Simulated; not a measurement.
# Magnetic state of NaTiO2 from several starts, part 2 of 2

Wanted: the moments of NaTiO2 and the energy of each order that was tried.

Plane-wave spin-polarised DFT; first run at r²SCAN with U = 1.2 eV on Ti d; each input names its own settings.

So far, largest site moment (μB): step 3 (run 2 (antiferro q=(1/2,1/2,1/2) +−)) 0.693; step 4 (run 3 (antiferro q=(0,0,1/2) +−)) 0.537.

In doubt: couplings from runs with rigid moments are approximate, which bears on exchange couplings and what follows from them.

**5. Run 4 (antiferro q=(0,1/2,1/2) +−)**

Level of this step: r²SCAN with U = 1.2 eV on Ti d; plane-wave spin-polarised DFT, collinear, default PAW files, self-consistent single point.

The density is converged from the given moments; the state reached depends on that start.

The shells start from the occupation matrices of the lowest run so far, in the hope that the orders share one orbital state.

This order needs a doubled cell of 8 atoms.

This run holds the same structure in another cell (b 5.672 → 11.345 Å, c 11.345 → 10.937 Å, α 30.8 → 15.4°, β 30.8 → 27.0°).

Input file input.yaml:

```yaml
crystal:
  lattice:
    - [1.50659145, 0.8698309792, 5.3990454898]
    - [-3.0131829, 1.7396619584, 10.7980909796]
    - [-1.50659145, -0.8698309793, 10.7980909796]
  atoms:
    - { symbol: Na, position: [0.0, 0.0, 0.0] }
    - { symbol: Na, position: [0.0, 0.5, 0.0] }
    - { symbol: Ti, position: [0.5, 0.0, 0.5], spin: 1.0 }
    - { symbol: Ti, position: [0.5, 0.5, 0.5], spin: -1.0 }
    - { symbol: O, position: [0.76380361, 0.0, 0.76380361] }
    - { symbol: O, position: [0.76380361, 0.5, 0.76380361] }
    - { symbol: O, position: [0.23619639, 0.0, 0.23619639] }
    - { symbol: O, position: [0.23619639, 0.5, 0.23619639] }
magnetization:
  spin_polarized: true
kpoints:
  mp_grid: { grid: [12, 6, 12] }
hamiltonian:
  xc: r2scan
  hubbard:
    occupation_matrices:
      a1_more:
        matrix:
          - [0.2335, 0.0, 0.0, 0.0, 0.0]
          - [0.0, 0.3904, 0.0, 0.0, 0.1404]
          - [0.0, 0.0, 0.3904, 0.1404, 0.0]
          - [0.0, 0.0, 0.1404, 0.3431, 0.0]
          - [0.0, 0.1404, 0.0, 0.0, 0.3431]
      a1_less:
        matrix:
          - [0.0964, 0.0, 0.0, 0.0, 0.0]
          - [0.0, 0.1666, 0.0, 0.0, -0.0578]
          - [0.0, 0.0, 0.1666, -0.0578, 0.0]
          - [0.0, 0.0, -0.0578, 0.1442, 0.0]
          - [0.0, -0.0578, 0.0, 0.0, 0.1442]
    sites:
      - { site: 2, l: d, u_eff: 1.2, starting_ns: [{ spin: up, occupation_matrix: a1_more }, { spin: down, occupation_matrix: a1_less }] }
      - { site: 3, l: d, u_eff: 1.2, starting_ns: [{ spin: up, occupation_matrix: a1_less }, { spin: down, occupation_matrix: a1_more }] }
scf:
  occupations: { method: fermi_dirac, width: 0.1 }
  lower_state_search: "off"
checkpoint:
  write: ground.run
  compress: false
  write_wavefunctions: false
  write_every: 100000
```

Started as:

```console
$ dft run input.yaml --threads 2 --pin off --max-ram 5120MiB --backend cpu --events-out ev --progress --plain --runs-dir out
```

Numbers of over 12 decimals in the logs are rounded to 6 here.

Output:

```text
[...]
Crystal: 8 atoms, lattice volume = 84.904 Å³
Basis set: ecut = 500 eV, 2147 PW (Γ), FFT grids on a1, a2−a3, −2a1+a3, exchange–correlation on 180×96×160 points (64 copies of the dense FFT grid, shifted against one another)
Bands: 42, of which v1, the nominal top of the filled ones, is band 33 counted from 1 (32 counted from 0)
Symmetry: 4 space group operations
[...]
Free energy (F): -10269.421264 eV
[...]
Internal energy: -10269.298419 eV  (E = F + TS)
E sigma→0 (E₀):  -10269.359842 eV
Entropy (-TS):   -0.122845 eV (-15.356 meV/atom)
Fermi energy:    11.762982 eV
[...]
--- Specified on-site occupations, and those of the state reported ---
  electrons in the specified blocks: 4.8370 specified, 4.8356 found
[...]
Occupation matrices written to <dir>
[key lines of the parts left out:]
SCF converged after 25 iterations
Magnetization: 0.0000 μB (33.0000 up, 33.0000 down)
```

Run time: 2.1 min. Hardware: 2 threads of Arm Neoverse V2, shared host; peak memory 2 GiB.

The run ends antiferromagnetic, with moments up to 0.537 μB.

**6. Energies of the orders**

Lowest of the starts tried; no proof of the ground state. Ranking, by row:

| typed order | final state | order kept | energy over the lowest (meV an atom) | energy (meV a magnetic atom) | largest moment (μB) | net moment (μB a cell) | atoms |
| --- | --- | --- | --- | --- | --- | --- | --- |
| antiferro q=(1/2,1/2,1/2) +- | antiferromagnetic | yes | 0 | 0 | 0.693 | 0 | 8 |
| antiferro q=(0,0,1/2) +- | antiferromagnetic | yes | 22.15 | 88.61 | 0.537 | 0 | 8 |
| antiferro q=(0,1/2,1/2) +- | antiferromagnetic | yes | 22.16 | 88.63 | 0.537 | 0 | 8 |

**7. Check by the couplings**

Couplings from a run on the lowest state (rigid moments), the nearest shells, then any above a tenth of the largest J:

| pair | distance (Å) | mean J (meV) | range within the shell (meV) |
| --- | --- | --- | --- |
| Ti–Ti | 3.01 | 11.7 | 0 |
| Ti–Ti | 5.22 | -0.192 | 0 |
| Ti–Ti | 5.67 | -0.0327 | 0 |
| Ti–Ti | 6.03 | 0.193 | 0 |
| Ti–Ti | 6.42 | -0.00116 | 0 |
| Ti–Ti | 7.09 | -0.0195 | 0 |
| Ti–Ti | 7.97 | -0.0788 | 0 |
| Ti–Ti | 8.28 | -9.9e-4 | 0 |

With E = −Σ J e·e over ordered pairs, summed pair by pair out to 11.74 Å, the orders cost (meV a magnetic atom):

| typed order | self-consistent | from the couplings |
| --- | --- | --- |
| antiferro q=(1/2,1/2,1/2) +- | 0.0 | 0.0 |
| antiferro q=(0,0,1/2) +- | 88.6 | 88.7 |
| antiferro q=(0,1/2,1/2) +- | 88.6 | 88.4 |

**8. What came out**

```yaml
lowest_of_the_finished_runs: antiferromagnetic (typed antiferro q=(1/2,1/2,1/2) +−)
largest_site_moment_in_that_state: 0.693 μB
net_moment_a_cell_in_that_state: 0 μB
next_state: antiferromagnetic, 88.6 meV a magnetic atom higher
```

What this shows: Of the runs that finished, the antiferromagnetic state from the start «antiferro q=(1/2,1/2,1/2) +−» lies lowest, with moments up to 0.693 μB, 89 meV a magnetic atom below the next, another antiferromagnetic state. The ranking misses a lower state: the start «ferro +» had converged 10 meV an atom below the lowest ranked state before its run was cut in a later stage. When it was cut no result file was written. The couplings rank the orders otherwise than the self-consistent runs; why was not tested. Not in the ranking, since the run did not finish: «ferro +». When it was cut, «ferro +» had a Harris–Foulkes energy 1.8 meV an atom below the lowest ranked state, so the ranking may miss the ground state. These are free energies at a smearing of 0.1 eV; extrapolated to zero width the step to the next state is 102 meV a magnetic atom.

Caveats: Only free energies at a smearing of 0.1 eV are compared; with states at the Fermi level the differences shift at zero width. Only 3 distinct end states were reached, which is no proof of the ground state: further patterns and wavevectors are not in the ranking. This is not the lowest state: the start «ferro +» had converged 10 meV an atom lower before its run was cut in a later stage, so the results are those of an excited state. The cell is a computed entry of a database, at its computed volume; whether it is the phase that this substance takes at low temperature was not checked, so the results belong to this structure alone. This state has no gap, for one spin at least. Whether the real crystal is a metal was not checked: correlation or a distortion that this level or cell lacks can open a gap in such compounds, and a U can create order in a metal.

[Logs and program files are shortened in this print: banners, set-up blocks, solver, clock and traceback lines can be left out without a mark of their own.]

[Logs are printed without paths, hosts, clocks, repeated set-up lines and the standing remarks that a program may print on its own settings, such as how far it seeks lower states.]

[Hosts, paths, dates, database ids (printed as entryN), source tags and the programs' standing remarks are cut or masked in the printed files.]

[Where a cell is said to come from a database of computed structures, the database is the Materials Project.]
